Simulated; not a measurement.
# Collinear magnetic orders of YTiO3, part 3 of 3

Aim: find out whether YTiO3 carries moments, and which collinear order costs least.

Plane-wave spin-polarised DFT; first run at PBEsol with U = 3 eV on Ti d; each input names its own settings.

So far, largest site moment (μB): step 2 (start 1: ferro ++++) 0.668; step 3 (run 2 (antiferro ++−−)) 0.660; step 4 (order 3, typed as antiferro +−−+) 0.639; step 5 (order 4, typed as antiferro q=(1/2,0,0) +−+−−+−+) 0.646.

## Step 6: Start 5: antiferro q=(1/2,0,1/2) +−+−+−−+

Level of this step: PBEsol with U = 3 eV on Ti d; plane-wave spin-polarised DFT, collinear, default PAW files, self-consistent single point.

The shells start from the occupation matrices of the lowest run so far, in the hope that the orders share one orbital state.

The cell is doubled to 40 atoms to hold this order.

This run holds the same structure in another cell (c 5.338 → 7.802 Å, β 90.0 → 43.2°).

File input.yaml:

```yaml
crystal:
  lattice:
    - [11.3802, 0.0, 0.0]
    - [0.0, 7.613, 0.0]
    - [5.6901, 0.0, 5.3381]
  atoms:
    - { symbol: "Y", position: [0.54722, 0.25, 0.97895] }
    - { symbol: "Y", position: [0.04722, 0.25, 0.97895] }
    - { symbol: "Y", position: [0.97383, 0.75, 0.47895] }
    - { symbol: "Y", position: [0.47383, 0.75, 0.47895] }
    - { symbol: "Y", position: [0.02617, 0.25, 0.52105] }
    - { symbol: "Y", position: [0.52617, 0.25, 0.52105] }
    - { symbol: "Y", position: [0.45278, 0.75, 0.02105] }
    - { symbol: "Y", position: [0.95278, 0.75, 0.02105] }
    - { symbol: Ti, position: [0.25, 0.0, 0.0], spin: 1.0 }
    - { symbol: Ti, position: [0.75, 0.0, 0.0], spin: -1.0 }
    - { symbol: Ti, position: [0.75, 0.0, 0.5], spin: 1.0 }
    - { symbol: Ti, position: [0.25, 0.0, 0.5], spin: -1.0 }
    - { symbol: Ti, position: [0.75, 0.5, 0.5], spin: 1.0 }
    - { symbol: Ti, position: [0.25, 0.5, 0.5], spin: -1.0 }
    - { symbol: Ti, position: [0.25, 0.5, 0.0], spin: -1.0 }
    - { symbol: Ti, position: [0.75, 0.5, 0.0], spin: 1.0 }
    - { symbol: O, position: [0.16823, 0.25, 0.1209] }
    - { symbol: O, position: [0.66823, 0.25, 0.1209] }
    - { symbol: O, position: [0.71087, 0.75, 0.6209] }
    - { symbol: O, position: [0.21087, 0.75, 0.6209] }
    - { symbol: O, position: [0.28913, 0.25, 0.3791] }
    - { symbol: O, position: [0.78913, 0.25, 0.3791] }
    - { symbol: O, position: [0.83177, 0.75, 0.8791] }
    - { symbol: O, position: [0.33177, 0.75, 0.8791] }
    - { symbol: O, position: [0.809555, 0.05824, 0.69031] }
    - { symbol: O, position: [0.309555, 0.05824, 0.69031] }
    - { symbol: O, position: [0.000135, 0.94176, 0.19031] }
    - { symbol: O, position: [0.500135, 0.94176, 0.19031] }
    - { symbol: O, position: [0.999865, 0.44176, 0.80969] }
    - { symbol: O, position: [0.499865, 0.44176, 0.80969] }
    - { symbol: O, position: [0.190445, 0.55824, 0.30969] }
    - { symbol: O, position: [0.690445, 0.55824, 0.30969] }
    - { symbol: O, position: [0.190445, 0.94176, 0.30969] }
    - { symbol: O, position: [0.690445, 0.94176, 0.30969] }
    - { symbol: O, position: [0.999865, 0.05824, 0.80969] }
    - { symbol: O, position: [0.499865, 0.05824, 0.80969] }
    - { symbol: O, position: [0.000135, 0.55824, 0.19031] }
    - { symbol: O, position: [0.500135, 0.55824, 0.19031] }
    - { symbol: O, position: [0.809555, 0.44176, 0.69031] }
    - { symbol: O, position: [0.309555, 0.44176, 0.69031] }
magnetization:
  spin_polarized: true
kpoints:
  mp_grid: { grid: [3, 4, 6] }
hamiltonian:
  xc: pbesol
  hubbard:
    occupation_matrices:
      a4_more:
        matrix:
          - [0.2355, -0.0138, 0.1403, -0.1115, 0.1459]
          - [-0.0138, 0.2204, 0.044, -0.0444, 0.0767]
          - [0.1403, 0.044, 0.359, -0.1847, 0.2228]
          - [-0.1115, -0.0444, -0.1847, 0.4641, -0.2507]
          - [0.1459, 0.0767, 0.2228, -0.2507, 0.3815]
      a4_less:
        matrix:
          - [0.1327, -0.0449, 0.0212, 0.0292, 0.0001]
          - [-0.0449, 0.1848, -0.0114, 0.0104, 0.0263]
          - [0.0212, -0.0114, 0.1289, 0.0515, 0.0005]
          - [0.0292, 0.0104, 0.0515, 0.1702, 0.0203]
          - [0.0001, 0.0263, 0.0005, 0.0203, 0.106]
      a5_more:
        matrix:
          - [0.2355, 0.0138, -0.1403, -0.1115, 0.1459]
          - [0.0138, 0.2204, 0.044, 0.0444, -0.0767]
          - [-0.1403, 0.044, 0.359, 0.1847, -0.2228]
          - [-0.1115, 0.0444, 0.1847, 0.4641, -0.2507]
          - [0.1459, -0.0767, -0.2228, -0.2507, 0.3815]
      a5_less:
        matrix:
          - [0.1327, 0.0449, -0.0212, 0.0292, 0.0001]
          - [0.0449, 0.1848, -0.0114, -0.0104, -0.0263]
          - [-0.0212, -0.0114, 0.1289, -0.0515, -0.0005]
          - [0.0292, -0.0104, -0.0515, 0.1702, 0.0203]
          - [0.0001, -0.0263, -0.0005, 0.0203, 0.106]
      a6_more:
        matrix:
          - [0.2355, 0.0138, 0.1403, -0.1115, -0.1459]
          - [0.0138, 0.2204, -0.044, 0.0444, 0.0767]
          - [0.1403, -0.044, 0.359, -0.1847, -0.2228]
          - [-0.1115, 0.0444, -0.1847, 0.4641, 0.2507]
          - [-0.1459, 0.0767, -0.2228, 0.2507, 0.3815]
      a6_less:
        matrix:
          - [0.1327, 0.0449, 0.0212, 0.0292, -0.0001]
          - [0.0449, 0.1848, 0.0114, -0.0104, 0.0263]
          - [0.0212, 0.0114, 0.1289, 0.0515, -0.0005]
          - [0.0292, -0.0104, 0.0515, 0.1702, -0.0203]
          - [-0.0001, 0.0263, -0.0005, -0.0203, 0.106]
      a7_more:
        matrix:
          - [0.2355, -0.0138, -0.1403, -0.1115, -0.1459]
          - [-0.0138, 0.2204, -0.044, -0.0444, -0.0767]
          - [-0.1403, -0.044, 0.359, 0.1847, 0.2228]
          - [-0.1115, -0.0444, 0.1847, 0.4641, 0.2507]
          - [-0.1459, -0.0767, 0.2228, 0.2507, 0.3815]
      a7_less:
        matrix:
          - [0.1327, -0.0449, -0.0212, 0.0292, -0.0001]
          - [-0.0449, 0.1848, 0.0114, 0.0104, -0.0263]
          - [-0.0212, 0.0114, 0.1289, -0.0515, 0.0005]
          - [0.0292, 0.0104, -0.0515, 0.1702, -0.0203]
          - [-0.0001, -0.0263, 0.0005, -0.0203, 0.106]
    sites:
      - { site: 8, l: d, u_eff: 3.0, starting_ns: [{ spin: up, occupation_matrix: a4_more }, { spin: down, occupation_matrix: a4_less }] }
      - { site: 9, l: d, u_eff: 3.0, starting_ns: [{ spin: up, occupation_matrix: a4_less }, { spin: down, occupation_matrix: a4_more }] }
      - { site: 10, l: d, u_eff: 3.0, starting_ns: [{ spin: up, occupation_matrix: a5_more }, { spin: down, occupation_matrix: a5_less }] }
      - { site: 11, l: d, u_eff: 3.0, starting_ns: [{ spin: up, occupation_matrix: a5_less }, { spin: down, occupation_matrix: a5_more }] }
      - { site: 12, l: d, u_eff: 3.0, starting_ns: [{ spin: up, occupation_matrix: a6_more }, { spin: down, occupation_matrix: a6_less }] }
      - { site: 13, l: d, u_eff: 3.0, starting_ns: [{ spin: up, occupation_matrix: a6_less }, { spin: down, occupation_matrix: a6_more }] }
      - { site: 14, l: d, u_eff: 3.0, starting_ns: [{ spin: up, occupation_matrix: a7_less }, { spin: down, occupation_matrix: a7_more }] }
      - { site: 15, l: d, u_eff: 3.0, starting_ns: [{ spin: up, occupation_matrix: a7_more }, { spin: down, occupation_matrix: a7_less }] }
    projectors: ortho-atomic
scf:
  occupations: { method: fermi_dirac, width: 0.02 }
  lower_state_search: "off"
checkpoint:
  write: ground.run
  compress: false
  write_wavefunctions: false
  write_every: 100000
```

Launch:

```
$ dft run input.yaml --threads 32 --pin off --max-ram 92160MiB --backend cuda --events-out ev --progress --plain --runs-dir out --max-vram 78GiB
```

Numbers of over 12 decimals in the logs are rounded to 6 here.

What it wrote:

```text
[...]
Crystal: 40 atoms, lattice volume = 462.479 Å³
Basis set: ecut = 420 eV, 8995 PW (Γ)
Bands: 208, of which v1, the nominal top of the filled ones, is band 164 counted from 1 (163 counted from 0)
Symmetry: 2 space group operations
[...]
k-points: 38 of 72
[...]
Starting moments: Σ|m| = 8 μB on 8 of 40 sites
[...]
Free energy (F): -63665.641854 eV
[...]
Internal energy: -63665.641854 eV  (E = F + TS)
E sigma→0 (E₀):  -63665.641854 eV
Fermi energy:    13.588302 eV
[...]
--- Specified on-site occupations, and those of the state reported ---
  electrons in the specified blocks: 19.0648 specified, 19.0523 found
[...]
and 8 further, of a largest change up to 0.0178
Occupation matrices written to <dir>
[key lines of the parts left out:]
SCF converged after 19 iterations
Magnetization: 0.0000 μB (164.0000 up, 164.0000 down)
```

Run time: 7.1 s. Hardware: 1 × NVIDIA GB200 with 32 threads of Arm Neoverse V2, shared host; peak memory 2.5 GiB.

The run ends antiferromagnetic, with moments up to 0.657 μB, 1.42 meV an atom above the first run in free energy.

## Step 7: Energies of the orders

Lowest of the starts tried; no proof of the ground state. Ranking, by row:

```
                     typed order        final state  order kept  energy over the lowest (meV an atom)  energy (meV a magnetic atom)  largest moment (μB)  net moment (μB a cell)  atoms
                      ferro ++++      ferromagnetic         yes                                     0                             0                0.668                       4     20
                  antiferro ++--  antiferromagnetic         yes                                 0.709                         3.544                 0.66                       0     20
antiferro q=(1/2,0,1/2) +-+-+--+  antiferromagnetic         yes                                 1.416                         7.078                0.657                       0     40
  antiferro q=(1/2,0,0) +-+--+-+  antiferromagnetic         yes                                 1.877                         9.384                0.646                       0     40
                  antiferro +--+  antiferromagnetic         yes                                 2.202                         11.01                0.639                       0     20
```

## Step 8: Do the couplings give these energies?

Couplings from a run on the lowest state (constrained moments), the nearest shells, then any above a tenth of the largest J:

```
 pair  distance (Å)  mean J (meV)  range within the shell (meV)
Ti–Ti          3.81         0.964                             0
Ti–Ti          3.90          1.56                             0
Ti–Ti          5.34       -0.0553                             0
Ti–Ti          5.45        0.0375                         0.064
Ti–Ti          5.69        0.0388                             0
Ti–Ti          6.56       -0.0150                             0
Ti–Ti          6.85       0.00206                             0
Ti–Ti          7.61        0.0061                             0
```

With E = −Σ J e·e over ordered pairs, summed pair by pair out to 8.68 Å, the orders cost (meV a magnetic atom):

```
                     typed order  self-consistent  from the couplings
                      ferro ++++              0.0                 0.0
                  antiferro ++--              3.5                 4.0
antiferro q=(1/2,0,1/2) +-+-+--+              7.1                 8.2
  antiferro q=(1/2,0,0) +-+--+-+              9.4                10.9
                  antiferro +--+             11.0                13.1
```

## Step 9: What came out

```json
{"lowest state found": "ferromagnetic (typed ferro ++++)", "largest site moment in that state": "0.668 μB", "net moment a cell in that state": "4 μB", "next state": "antiferromagnetic, 3.54 meV a magnetic atom higher"}
```

In words: Of the runs that finished, the ferromagnetic state from the start «ferro ++++» lies lowest, with moments up to 0.668 μB, 3.5 meV a magnetic atom below the next, an antiferromagnetic state. The moments on Ti change by no more than 5 % between the orders, so they keep their size. The couplings rank the orders as the self-consistent runs do; the largest miss is 2.13 meV, on an order at 11.0 meV.

To bear in mind: Only 5 distinct end states were reached, which is no proof of the ground state: further patterns and wavevectors are not in the ranking. The cell is a database entry; whether it is the phase that this substance takes at low temperature was not checked, so the results belong to this structure alone.

[Logs and program files are shortened in this print: banners, set-up blocks, solver, clock and traceback lines can be left out without a mark of their own.]

[Logs are printed without paths, hosts, clocks, repeated set-up lines and the standing remarks that a program may print on its own settings, such as how far it seeks lower states.]

[Hosts, paths, dates, database ids (printed as entryN), source tags and the programs' standing remarks are cut or masked in the printed files.]

[Where a cell is said to come from a database of computed structures, the database is the Materials Project.]
